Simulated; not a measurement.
## Te2Mo: band edges, effective masses and transport

Aim: where do the bands of Te2Mo have their extrema, how heavy are electrons and holes, and what Seebeck coefficient follows?

Calculated with an electronic-structure code; DFT LDA, scalar-relativistic, plane waves, PAW; PAW set soft_1.

## 1. Set-up

Symmetry: P-6m2, No. 187, hexagonal system. Conventional cell: a = 3.560 Å, b = 3.560 Å, c = 17.524 Å, α = 90.00°, β = 90.00°, γ = 120.00°. Nearest to Te lie 3 Mo at 2.73 Å. Nearest to Mo lie 6 Te at 2.73 Å. Farther neighbours and most contacts between anions are not listed.

## 2. A first look on a coarse mesh

A cheap first run: it tells metal from semiconductor and sets the mesh and the occupations of what follows.

The input, input.yaml:

```yaml
crystal:
  lattice:
    - [3.560233, 0.0, 0.0]
    - [-1.780116, 3.083252, 0.0]
    - [0.0, 0.0, 17.524058]
  atoms:
    - { symbol: Te, position: [0.333333, 0.666667, 0.897855] }
    - { symbol: Te, position: [0.333333, 0.666667, 0.102145] }
    - { symbol: Mo, position: [0.0, 0.0, 0.0] }
kpoints:
  mp_grid: { grid: [6, 6, 1] }
hamiltonian:
  xc: lda
  pseudopotentials: { kind: paw, paw: { folder: soft_1 }, xc_functional: pbe }
scf:
  occupations: { method: gaussian, width: 0.1 }
output:
  forces: true
  stress: true
  eigenvalues: true
```

Command:

```
$ dft run input.yaml --threads 4 --pin off --max-ram 10240MiB --backend cpu --events-out ev --progress --plain --runs-dir out
```

Numbers of over 12 decimals in the logs are rounded to 6 here.

What it wrote:

```text
Warning: the atoms were moved onto the symmetric positions of the space group found under crystal.symmetry.tolerance 1.0e-5 (fractional; no operation is sought that the atoms, as they stand in a round, miss by more than twice it, and no atom is moved by as much as it), and the run uses the moved positions. Before a round's move an operation carried an atom to 2.37e-6 Å from where it should land, the largest such dist [...]
Engine: dft, aarch64-unknown-linux-gnu
Pseudopotentials: kind: paw
Pseudopotential: Te, paw, valence charge 16, recommended cutoff 420 eV (normal), soft_1/Te.paw
Pseudopotential: Mo, paw, valence charge 14, recommended cutoff 420 eV (normal), soft_1/Mo.paw
Functional definition: SPW92
  exchange = slater_x
  correlation = pw_c
Crystal: 3 atoms, lattice volume = 192.363 Å³
Basis set: ecut = 420 eV, 3701 PW (Γ)
Bands: 28, of which v1, the nominal top of the filled ones, is band 23 counted from 1 (22 counted from 0)
Symmetry: 12 space group operations
Space group: P-6m2 (ITA 187), of the structure as read, at distance tolerance 5.8e-5 Å
k-points: 7 of 36 (time reversal used)
Non-local potential: Te, projectors of the file, l = 0: 2, l = 1: 2, l = 2: 2, l = 3: 1
Non-local potential: Mo, projectors of the file, l = 0: 3, l = 1: 2, l = 2: 2, l = 3: 1
PAW form: soft (Blöchl's): semilocal exchange-correlation on the pseudo side does not see the compensation charge
PAW frozen core: Te, regenerated for the run's functional, and the local potential with it (the file was generated under x = pbe(κ = 0.804, μ = 0.219515), c = pbe(β = 0.066725))
PAW frozen core: Mo, regenerated for the run's functional, and the local potential with it (the file was generated under x = pbe(κ = 0.804, μ = 0.219515), c = pbe(β = 0.066725))
PAW one-centre angular grid: Te, 590 points (default); XC on 64 Gauss nodes
PAW one-centre angular grid: Mo, 590 points (default); XC on 64 Gauss nodes
Initial density: superposition of atomic densities (neutral atoms: chi_scale 0, normalization atom)
Initial wavefunctions: pseudopotential atomic-orbital guess
Functional: x = slater, c = lda
SCF iter   1: F=—  HF=-18498.883171 eV  |F-HF|=—  |Δ(HF+E_count)|=         —  Δρ=3.28e-2  dr2=2.89e0  ethr=3.10e-3  ⟨swp⟩=9.6  Hψ=1011  notcnv=0
preconditioner: auto → Resta (q_TF=auto, 2.149 Å⁻¹)  ε∞=3.2  [insulator: Δε(μ)=1.067 eV  Ē_g=7.634 eV  σ=0.100 eV  W_gap=1.00  n_scr=28 (ndim 8)  ℏωp=11.4 eV  f_vac=0.575  D(μ)=0.00/eV (n_scr^D=0)  ε∞_Penn≈3.2  vacuum switching on, ρ_ref=4.2e-3 e/Å³]
SCF iter   2: F=—  HF=-18498.399642 eV  |F-HF|=—  |Δ(HF+E_count)|=   4.84e-1  Δρ=1.80e-2  dr2=2.45e0  ethr=3.10e-3  ⟨swp⟩=3.0  Hψ=392  notcnv=0  defer=7
SCF iter   3: F=—  HF=-18498.148477 eV  |F-HF|=—  |Δ(HF+E_count)|=   2.51e-1  Δρ=1.09e-2  dr2=2.87e-1  ethr=3.10e-3  ⟨swp⟩=2.9  Hψ=287  notcnv=0
automatic band count: iteration 3 solves 27 bands in place of 28: the levels show a gap, and the empty bands left out lie too high to hold charge; the band table lists the bands solved (type scf.n_extra_bands for more)
SCF iter   4: F=—  HF=-18498.085298 eV  |F-HF|=—  |Δ(HF+E_count)|=   6.32e-2  Δρ=3.14e-3  dr2=1.93e-2  ethr=6.23e-4  ⟨swp⟩=2.0  Hψ=290  notcnv=0
SCF iter   5: F=—  HF=-18498.080073 eV  |F-HF|=—  |Δ(HF+E_count)|=   5.23e-3  Δρ=6.34e-4  dr2=1.02e-3  ethr=4.19e-5  ⟨swp⟩=2.0  Hψ=251  notcnv=0
SCF iter   6: F=—  HF=-18498.079981 eV  |F-HF|=—  |Δ(HF+E_count)|=   9.28e-5  Δρ=1.00e-4  dr2=6.37e-5  ethr=2.22e-6  ⟨swp⟩=2.0  Hψ=250  notcnv=0
SCF iter   7: F=—  HF=-18498.080014 eV  |F-HF|=—  |Δ(HF+E_count)|=   3.35e-5  Δρ=3.32e-5  dr2=4.31e-6  ethr=1.39e-7  ⟨swp⟩=2.0  Hψ=249  notcnv=0
SCF iter   8: F=—  HF=-18498.080015 eV  |F-HF|=—  |Δ(HF+E_count)|=   8.57e-7  Δρ=9.20e-6  dr2=3.45e-7  ethr=9.36e-9  ⟨swp⟩=2.6  Hψ=332  notcnv=0
SCF iter   9: F=-18498.080015 eV  HF=-18498.080015 eV  |F-HF|=2.47e-10  |Δ(HF+E_count)|=   6.00e-8  Δρ=1.91e-6  dr2=1.45e-8  ethr=2.17e-10  ⟨swp⟩=7.6  Hψ=921  notcnv=0
SCF 1 converged in 9 iterations: F = -18498.080015 eV  dr2 = 1.45e-8
  greatest PAW one-centre occupation: 0.999 electrons in one spin orbital (limit 2), on the Te atom at site 0 (counted from 0), in its partial waves of l = 2
SCF converged after 9 iterations
Free energy (F): -18498.080015 eV
Harris-Foulkes:  -18498.080015 eV  (|F-HF|=2.47e-10)
Internal energy: -18498.080015 eV  (E = F + TS)
E sigma→0 (E₀):  -18498.080015 eV
Fermi energy:    2.020047 eV
--- Per-component energies (eV) ---
  E_band       = -1063.009201
  E_kinetic    = 769.306624
  E_local      = -28001.990024  (includes V_loc(G=0)·N_el)
  E_nonlocal   = 298.685399
  E_hartree    = 13628.780473
  E_xc         = -418.515485
  E_vxc        = -423.640400  (∫ρ·V_xc dr)
  E_paw        = -12139.375081  (= ΣΔE_a)
  E_vpaw       = -962.916646  (= ΣTr[D̂ρ^β])
  E_aug_tail   = 0.000192  (compensation charges beyond the density's cutoff)
  E_ewald      = 7363.197786
  E_core_change = 1.830100  (= ΣΔE_core)
  E_smearing   = -0.000000  (= −TS)
  E_closure    = 0.000000  (closes the sum)
  Σ components = -18498.080015   (vs F -18498.080015, Δ=0.00e0)
--- Forces (eV/Å), atoms counted from 1 ---
  atom   1  Te     0.00000000    -0.00000000     0.41746033
  atom   2  Te     0.00000000    -0.00000000    -0.41746033
  atom   3  Mo    -0.00000000     0.00000000     0.00000000
  max |Σ_I F_I| component: 5.55e-17 eV/Å
--- Stress (GPa, compression-positive) ---
       -2.058406      -0.000000       0.000000
       -0.000000      -2.058406       0.000000
        0.000000       0.000000      -1.244802
  P = ⅓ Tr σ = -1.7872 GPa (-17.872 kbar)
--- Band table (eV; the first three rows and the last of 7) ---
  k-point 0: bands = [... 19 lower, -0.1175, 0.6061, 0.6061, 1.1223, 4.5461, 4.5461, 4.8326, 4.8326]
  k-point 1: bands = [... 19 lower, 0.1129, 0.1729, 0.7364, 1.0151, 3.4773, 3.6696, 4.1666, 4.8240]
  k-point 2: bands = [... 19 lower, -0.5043, 0.1490, 0.5875, 0.7824, 3.0043, 3.2346, 4.1550, 5.1265]
  k-point 6: bands = [... 19 lower, -1.3823, -1.3443, -0.1490, 1.4991, 2.5410, 3.4534, 4.0252, 5.5350]
```

Elapsed: 1 s, on 4 threads of Arm Neoverse V1, shared host; peak memory 0.4 GiB.

A gap read on the k-mesh alone can miss the band edges.

Numbers from this step:

| Item | Value |
| --- | --- |
| free energy | -18498.0800 eV |
| pressure | -1.787 GPa |
| energy per atom | -6166.0267 eV |
| volume per atom | 64.12 Å³/atom |
| VBM k | 0.3333, 0.3333, 0 |
| CBM k | 0.3333, 0.3333, 0 |
| gap on the ground-state mesh | 1.042 eV |
| direct gap on the ground-state mesh | 1.042 eV |

Force by atom:

```tsv
atom	x (eV/Å)	y (eV/Å)	z (eV/Å)	size
Te1	0.000	0.000	0.417	0.417
Te2	0.000	0.000	-0.417	0.417
Mo3	0.000	0.000	0.000	0.000
```

The cell starts stretched (-1.8 GPa), and the mesh shows a gap of 1.04 eV.

## 3. Relaxation

Gaps and masses hang on the geometry, which is therefore relaxed at this level first.

input.yaml, the sections that differ from step 2:

```yaml
kpoints:
  mp_grid: { grid: [9, 9, 2] }
scf:
  occupations: { method: gaussian, width: 0.02 }
relax:
  adjacent_minimum: "off"
  f_tol: 0.005
  max_steps: 80
  cell: { stress_tol: 0.05 }
# crystal, hamiltonian, output: as in step 2
```

What it wrote:

```text
[...]
Crystal: 3 atoms, lattice volume = 192.363 Å³
Basis set: ecut = 420 eV, 3701 PW (Γ)
Bands: 28, of which v1, the nominal top of the filled ones, is band 23 counted from 1 (22 counted from 0)
Symmetry: 12 space group operations
[...]
k-points: 24 of 162 (time reversal used)
[...]
SCF iter   1: F=—  HF=-18498.885798 eV  |F-HF|=—  |Δ(HF+E_count)|=         —  Δρ=3.28e-2  dr2=2.89e0  ethr=3.10e-3  ⟨swp⟩=10.6  Hψ=3666  notcnv=0
[...]
SCF iter   9: F=-18498.081994 eV  HF=-18498.081994 eV  |F-HF|=2.36e-10  |Δ(HF+E_count)|=   7.48e-8  Δρ=1.81e-6  dr2=1.53e-8  ethr=2.17e-10  ⟨swp⟩=13.4  Hψ=3397  notcnv=0
SCF 1 converged in 9 iterations: F = -18498.081994 eV  dr2 = 1.53e-8
[...]
relax step   1: F+E_penalty+E_count = -18498.08199364 eV  Δ(F+E_penalty+E_count) = +0.000e0 eV  max|allowed force component| = 4.225e-1 eV/Å  Δτ_max = 0.0000 Å  P = -1.789 GPa  Ω = 192.363 Å³  (9 SCF iters, dr2 threshold 1.00e-7 eV, accepted)
Crystal: 3 atoms, lattice volume = 176.304 Å³
Basis set: ecut = 420 eV, 3419 PW (Γ)
[...]
iter 1 solved again at ethr=4.01e-4 eV; its pass at ethr=3.10e-3 eV (dr2=1.84e-1 eV) is discarded
[...]
SCF iter   9: F=-18498.058803 eV  HF=-18498.058803 eV  |F-HF|=1.82e-10  |Δ(HF+E_count)|=  9.46e-11  Δρ=3.23e-7  dr2=4.30e-10  ethr=6.40e-12  ⟨swp⟩=1.0  Hψ=1951  notcnv=0
SCF 2 converged in 9 iterations: F = -18498.058803 eV  dr2 = 4.30e-10
relax step   2: F+E_penalty+E_count = -18498.05880348 eV  Δ(F+E_penalty+E_count) = +2.319e-2 eV  max|allowed force component| = 1.058e0 eV/Å  Δτ_max = 0.0376 Å  P = +2.815 GPa  Ω = 176.304 Å³  energy of the carried Pulay correction = +1.852e-3 eV  (9 SCF iters, dr2 threshold 3.00e-7 eV, rejected (line search))
Crystal: 3 atoms, lattice volume = 184.601 Å³
Basis set: ecut = 420 eV, 3581 PW (Γ)
[...]
SCF iter  10: F=-18498.143493 eV  HF=-18498.143493 eV  |F-HF|=0.00e0  |Δ(HF+E_count)|=    0.00e0  Δρ=3.54e-8  dr2=3.61e-12  ethr=1.00e-12  ⟨swp⟩=11.0  Hψ=3924  notcnv=0
SCF 3 converged in 10 iterations: F = -18498.143493 eV  dr2 = 3.61e-12
[...]
relax step   3: F+E_penalty+E_count = -18498.14349270 eV  Δ(F+E_penalty+E_count) = -6.150e-2 eV  max|allowed force component| = 1.447e-1 eV/Å  Δτ_max = 0.0069 Å  P = -0.523 GPa  Ω = 184.601 Å³  energy of the carried Pulay correction = +8.618e-4 eV  (10 SCF iters, accepted)
[...]
relax step   4: F+E_penalty+E_count = -18498.14792027 eV  Δ(F+E_penalty+E_count) = -4.428e-3 eV  max|allowed force component| = 7.761e-3 eV/Å  Δτ_max = 0.0022 Å  P = +0.017 GPa  Ω = 182.358 Å³  energy of the carried Pulay correction = +1.122e-3 eV  (5 SCF iters, dr2 threshold 3.00e-7 eV, accepted)
[...]
relax step   5: F+E_penalty+E_count = -18498.14792347 eV  Δ(F+E_penalty+E_count) = -3.204e-6 eV  max|allowed force component| = 4.680e-3 eV/Å  Δτ_max = 0.0008 Å  P = -0.004 GPa  Ω = 182.349 Å³  energy of the carried Pulay correction = +1.123e-3 eV  (6 SCF iters, dr2 threshold 3.76e-9 eV, accepted)
[...]
SCF iter   7: F=-18498.146839 eV  HF=-18498.146839 eV  |F-HF|=3.64e-12  |Δ(HF+E_count)|=  1.09e-11  Δρ=3.25e-8  dr2=3.94e-12  ethr=1.00e-12  ⟨swp⟩=8.2  Hψ=3549  notcnv=0
SCF 6 converged in 7 iterations: F = -18498.146839 eV  dr2 = 3.94e-12
relax step   6: F+E_penalty+E_count = -18498.14683871 eV  Δ(F+E_penalty+E_count) = +1.085e-3 eV  max|allowed force component| = 4.414e-3 eV/Å  Δτ_max = 0.0000 Å  P = -0.005 GPa  Ω = 182.349 Å³  stress off target by 1.41e-2 GPa  SCF on the basis re-selected at this cell (its energy is not comparable with the rows above)  (7 SCF iters)
basis re-selected at this cell: Δ(F+E_penalty+E_count) = +1.085e-3 eV, ΔP = -0.002 GPa vs the last step (what re-selecting the basis moved, of the pressure what is left beyond the Pulay correction that the steps carried, after the strain that the cell walked since its last selection, with what the two solves' SCF thresholds leave and, on support functions, any second-order correction that the steps lacked; it is no m [...]
SCF converged after 7 iterations
Free energy (F): -18498.146839 eV
[...]
Internal energy: -18498.146839 eV  (E = F + TS)
E sigma→0 (E₀):  -18498.146839 eV
Fermi energy:    2.519367 eV
[...]
--- Forces (eV/Å), atoms counted from 1 ---
  atom   1  Te     0.00000000    -0.00000000     0.00441380
  atom   2  Te     0.00000000    -0.00000000    -0.00441380
  atom   3  Mo    -0.00000000     0.00000000     0.00000000
  max |Σ_I F_I| component: 1.85e-17 eV/Å
--- Stress (GPa, compression-positive) ---
       -0.000908       0.000000      -0.000000
        0.000000      -0.000908       0.000000
       -0.000000       0.000000      -0.014085
  P = ⅓ Tr σ = -0.0053 GPa (-0.053 kbar)
--- Band table (eV; the first three rows and the last of 24) ---
  k-point 0: bands = [... 19 lower, 0.2555, 1.0808, 1.0808, 1.3090, 5.2571, 5.2571, 5.5649, 5.5649, ... 1 higher]
  k-point 1: bands = [... 19 lower, 0.2555, 1.0808, 1.0808, 1.3090, 5.2571, 5.2571, 5.5649, 5.5649, ... 1 higher]
  k-point 2: bands = [... 19 lower, 0.4088, 0.8504, 1.1749, 1.3058, 4.5940, 4.6029, 5.1810, 5.3949, ... 1 higher]
  k-point 23: bands = [... 19 lower, -1.1658, -1.0233, 0.1287, 1.8991, 3.1396, 3.7786, 4.6526, 6.2782, ... 1 higher]
--- Relaxed structure (5 steps of the walk, 4 accepted, 1 SCFs on fresh bases) ---
  F+E_penalty+E_count = -18498.14683871 eV   max|allowed force component| = 4.414e-3 eV/Å   (the final SCF, on the basis selected at the relaxed cell)
  cell:  # Å, volume = 182.3491 Å³
    - [3.466637, -2.8108608536004514e-7, 0.0]
    - [-1.733318, 3.002196, 0.0]
    - [0.0, 0.0, 17.520891]
  atoms:
    - { symbol: Te, position: [0.333333, 0.666667, 0.897543] }
    - { symbol: Te, position: [0.333333, 0.666667, 0.102457] }
    - { symbol: Mo, position: [3.700745180069162e-17, 3.289547741868642e-17, 0.0] }
```

Elapsed: 20 s, on 4 threads; peak memory 0.51 GiB; 75 s of CPU time.

Step by step:

```tsv
step	energy less that of the first step (eV)	largest force component (eV/Å)	pressure (GPa)	volume (Å³)
1	0.0000	0.4225	-1.79	192.36
2	0.0232	1.0581	2.82	176.30
3	-0.0615	0.1447	-0.52	184.60
4	-0.0659	0.0078	0.02	182.36
5	-0.0659	0.0047	0.00	182.35
6*	-0.0648	0.0044	-0.01	182.35
```

Relaxation steps marked * repeat the geometry before them on a plane-wave basis chosen anew for their cell, so energy and pressure can jump there. Relaxation step 2 was tried and not accepted.

The run keeps the 12 symmetry operations that it works with, so distortions that break them were not tested.

```tsv
conventional cell, symmetrised	before	after	change
a (Å)	3.560	3.467	-2.6 %
b (Å)	3.560	3.467	-2.6 %
```

Final coordinates:

```xyz
3
Lattice="3.4666 0.0000 0.0000 -1.7333 3.0022 0.0000 0.0000 0.0000 17.5209" Properties=species:S:1:pos:R:3
Te    0.0000    2.0015   15.7258
Te    0.0000    2.0015    1.7951
Mo    0.0000    0.0000    0.0000
```

This step gave:

```
free energy                         : -18498.1468 eV
pressure                            : -0.005300 GPa
energy per atom                     : -6166.0489 eV
volume per atom                     : 60.78 Å³/atom
VBM k                               : 0.3333, 0.3333, -0.5
gap on the ground-state mesh        : 1.240 eV
direct gap on the ground-state mesh : 1.240 eV
```

The relaxation ends with a largest force component of 0.0044 eV/Å.

## 4. Tighter thresholds

The runs that follow take small differences, which need a base closer to rest than an ordinary relaxation gives.

input.yaml, the sections that differ from step 3:

```yaml
crystal:
  lattice:
    - [3.4666370648, -2.811e-07, 0.0]
    - [-1.733318289, 3.0021959043, 0.0]
    - [0.0, 0.0, 17.5208912024]
  atoms:
    - { symbol: Te, position: [0.3333333333, 0.6666666667, 0.8975434991] }
    - { symbol: Te, position: [0.3333333333, 0.6666666667, 0.1024565009] }
    - { symbol: Mo, position: [0.0, 0.0, 0.0] }
scf:
  occupations: { method: fixed }
relax:
  adjacent_minimum: "off"
  f_tol: 0.001
  max_steps: 60
  cell: { stress_tol: 0.01 }
# kpoints, hamiltonian, output: as in step 3
```

What it wrote:

```text
[...]
Crystal: 3 atoms, lattice volume = 182.349 Å³
Basis set: ecut = 420 eV, 3533 PW (Γ)
Bands: 28, of which v1, the nominal top of the filled ones, is band 23 counted from 1 (22 counted from 0)
Symmetry: 12 space group operations
[...]
k-points: 24 of 162 (time reversal used)
[...]
--- Relaxed structure (3 steps of the walk, 2 accepted, 1 SCFs on fresh bases) ---
[...]
cell:  # Å, volume = 182.3701 Å³
    - [3.466867, -2.810957390733038e-7, 0.0]
    - [-1.733434, 3.002395, 0.0]
    - [0.0, 0.0, 17.520578]
  atoms:
    - { symbol: Te, position: [0.333333, 0.666667, 0.897564] }
    - { symbol: Te, position: [0.333333, 0.666667, 0.102436] }
    - { symbol: Mo, position: [0, -2.8783559898885975e-17, 0.0] }
[key lines of the parts left out:]
SCF converged after 10 iterations
Free energy (F): -18498.146841 eV
Fermi energy:    1.897614 eV
P = ⅓ Tr σ = -0.0001 GPa (-0.001 kbar)
```

Elapsed: 14 s, on 4 threads; peak memory 0.49 GiB.

Little changed from the start: no atom moved by 0.005 Å and no cell edge by 0.1 %.

Numbers from this step:

```
pressure        : -6.96e-5 GPa
volume per atom : 60.79 Å³/atom
```

(Continued in part 2 of 2.)

[Launcher and loader lines and one remark on files are left out of these logs.]

[Logs are printed without paths, hosts, clocks, repeated set-up lines and the standing remarks that a program may print on its own settings, such as how far it seeks lower states.]

[Hosts, paths, dates, database ids (printed as entryN), source tags and the programs' standing remarks are cut or masked in the printed files.]
